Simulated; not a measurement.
# Formation energy and levels of the vacancy V_Sr in SrAl2S4 (Cccm), part 2 of 2

Charge states of V_Sr in SrAl2S4 (Cccm), set against the band edges. Model: a cell of 56 host atoms with 1 Sr taken out.

Place-levels on PBEsol runs: charge-transition levels and formation energies with image-charge correction and potential alignment at the atomic sites.

So far. Step 3 (Placing the levels, PBEsol): Under PBEsol the gap is 3.80 eV, (+1/0) 0.00 (with band filling), (0/−1) 0.20, (−1/−2) 0.62 eV.

### Step 4. Effect of the sampling

The relaxations' own energies give the levels at their sampling, for comparison.

Contents of levels.relax_mesh.yaml:

```yaml
host:
  run: host.relax.run
  levels_from: { run: edges.relax.run }
states: [qm2.relax.run, qm1_M1.relax.run, q0.relax.run, q0_M2.relax.run, qp1_M1.relax.run, qp1_M3.relax.run]
chemical_potentials:
  Sr:
    energy: -3492.215259
    dataset: "<sha256 of the dataset>"
```

The run is started by

```bash
$ dft place-levels levels.relax_mesh.yaml -- --threads 4 --pin off --max-ram 7536MiB
```

Numbers of over 12 decimals in the logs are rounded to 6 here.

The log of the run:

```text
[...]
(0/-1) 0.250 eV above the valence edge, 3.551 eV under the conduction edge
(-1/-2) 0.644 eV above the valence edge, 3.156 eV under the conduction edge
formation energy of charge +1: +8.013 eV with the Fermi level at the valence edge
formation energy of charge 0: +8.006 eV with the Fermi level at the valence edge
formation energy of charge -1: +8.256 eV with the Fermi level at the valence edge
formation energy of charge -2: +8.900 eV with the Fermi level at the valence edge
  edges by pbesol of host.levels_from (edges.relax.run), its mesh sampled to repeats of 31.24 Å (the valence edge +0.116 eV and the conduction edge -0.173 eV from those of the host's own run), gap 3.800 eV; the host is sampled to repeats of 11.94 Å
[... the lines on each state left out ...]
```

Elapsed: 0.22 s, on 4 threads of Arm Neoverse V1, shared host.

Levels between neighbouring charges, in eV above the valence top:

```csv
,gap (eV),(+1/0),(0/−1),(−1/−2)
"one point at (¼, ¼, ¼)",3.80,-0.01,0.25,0.64
a 2×2×2 shifted mesh,3.80,0.00,0.20,0.62
```

Going from one point at (¼, ¼, ¼) to a 2×2×2 shifted mesh moves the levels that carry no band-filling term by up to 0.05 eV and formation energies against the elements by up to 0.07 eV; band-filling terms, which differ between samplings, are in these energies.

### Step 5. Levels against the band edges, LDA

LDA on the same structure is run to see how far the result rests on the functional, though not on the errors that semilocal functionals share; the sampling changes too, to one point at (¼, ¼, ¼), so differences hold both changes.

Contents of qm2.lda/input.yaml:

```yaml
crystal:
  checkpoint: "../qm2.relax.run"
  host: checkpoint
total_charge: -2
basis:
  ecutwfc: 420
  xc_grid: 2
hamiltonian:
  xc: lda
kpoints:
  mp_grid: { grid: [1, 1, 1], shift: [0.25, 0.25, 0.25] }
scf:
  occupations: { method: fermi_dirac, width: 0.01 }
  max_iter: 100
output:
  forces: true
  eigenvalues: true
  charged_corrections:
    epsilon: [5.15, 4.65, 4.64]
    static_epsilon: [9.32, 8.46, 7.92]
    defect_position: [0.875, 0.375, 0.125]
  eigenstates: { localisation: true }
  populations: true
  band_densities: [{ bands: [v1, v1] }, { bands: [c1, c1] }]
  write_density: true
  write_potential: true
  volumetric_format: npy
  elf: true
checkpoint:
  write: "../qm2.lda.run"
  compress: false
  write_wavefunctions: false
  write_every: 100000
```

Elapsed: 23 s, on 4 threads; peak memory 1.7 GiB.

Contents of levels.lda.yaml:

```yaml
host:
  run: host.lda.run
  levels_from: { run: edges.lda.run }
states: [qm2.lda.run, qm1_M1.lda.run, q0.lda.run, q0_M2.lda.run, qp1_M1.lda.run, qp1_M3.lda.run]
geometry_from:
  qm2.lda.run: qm2.relax.run
  qm1_M1.lda.run: qm1_M1.relax.run
  q0.lda.run: q0.relax.run
  q0_M2.lda.run: q0_M2.relax.run
  qp1_M1.lda.run: qp1_M1.relax.run
  qp1_M3.lda.run: qp1_M3.relax.run
  host.lda.run: host.relax.run
chemical_potentials:
  Sr:
    energy: -3444.31891
    dataset: "<sha256 of the dataset>"
```

The run is started by

```bash
$ dft place-levels levels.lda.yaml -- --threads 4 --pin off --max-ram 7536MiB
```

The log of the run:

```text
[...]
(0/-1) 0.236 eV above the valence edge, 3.436 eV under the conduction edge
(-1/-2) 0.638 eV above the valence edge, 3.034 eV under the conduction edge
formation energy of charge +1: +8.261 eV with the Fermi level at the valence edge
formation energy of charge 0: +8.258 eV with the Fermi level at the valence edge
formation energy of charge -1: +8.494 eV with the Fermi level at the valence edge
formation energy of charge -2: +9.132 eV with the Fermi level at the valence edge
  edges by lda of host.levels_from (edges.lda.run), its mesh sampled to repeats of 31.24 Å (the valence edge +0.118 eV and the conduction edge -0.170 eV from those of the host's own run), gap 3.672 eV; the host is sampled to repeats of 11.94 Å
[... the lines on each state left out ...]
```

It took 0.35 s on 4 threads.

Under LDA the gap is 3.67 eV, (+1/0) 0.00 (with band filling), (0/−1) 0.24, (−1/−2) 0.64 eV.

### Step 6. The ladder

Levels between neighbouring charges, in eV above each run's own valence top:

```csv
,gap (eV),(+1/0),(0/−1),(−1/−2),CPU time a state at this stage (restarts are quicker than cold starts)
"PBEsol, 2×2×2 shifted mesh",3.80,0.00,0.20,0.62,11 min
"LDA on PBEsol structures, (¼, ¼, ¼)",3.67,0.00,0.24,0.64,3.4 min
```

### Step 7. Summary of results

| Property | Result |
| --- | --- |
| gap of the host | 3.80 eV (PBEsol) |
| level (plus 1/0) | 0.00 eV below the valence top (-0.16 eV above the valence top without the band-filling term) |
| level (0/minus 1) | 0.20 eV above the valence top |
| level (minus 1/minus 2) | 0.62 eV above the valence top |
| lowest of the charges placed, just above the valence top (0.02 eV) | 0 |
| lowest of the charges placed, just below the conduction bottom (0.02 eV) | −2 |
| lowest formation energy at mid-gap of the charges run, elemental references | 5.10 eV |

What this shows: Of the charges placed (−2, −1, 0 and +1), the lowest changes at 0.20 eV (0/−1) and 0.62 eV (−1/−2) above the valence top, in a gap of 3.80 eV. (0/−1) and (−1/−2) lie nearer to a band edge than the share of the finite-size correction in them (0.60 and 0.92 eV), and that correction holds for a localised charge alone. Charges below −2 were not placed, so these runs say nothing of levels that involve them. States placed: +1 at 1 μB and 3 μB; 0 at 0 μB and 2 μB; −1 at 1 μB; −2 at 0 μB. Other spin states or structures, where not listed, weren't placed. The program finds carriers beyond a band edge of the host and adds a band-filling term at charge +1 (-0.16 eV); steps to such a charge show no bound level, and a defect level inside a band would be read the same way. Corrections reach 1.5 eV, so the cell is small for these charges and their levels are rough. Going from one point at (¼, ¼, ¼) to a 2×2×2 shifted mesh moves the levels that carry no band-filling term by up to 0.05 eV and formation energies against the elements by up to 0.07 eV; band-filling terms, which differ between samplings, are in these energies. The program doubts the alignment of potentials for at least one state, a sign that the cell is small. Keep in mind: PBEsol makes the gap too small and tends to spread out bound carriers.

[Logs are printed without paths, hosts, clocks, repeated set-up lines and the standing remarks that a program may print on its own settings, such as how far it seeks lower states.]

[Hosts, paths, dates, database ids (printed as entryN), source tags and the programs' standing remarks are cut or masked in the printed files.]

[Where a table of states has a column of steps, it counts the stored structures, which are thinned; the runs took as many ionic steps or more.]

[A defect's name tells the site on which it was built; relaxed atoms can leave that site.]

[For some hosts the program warned that the k-mesh of the response run may be too coarse for force constants and the static dielectric constant; such warnings are not shown here.]
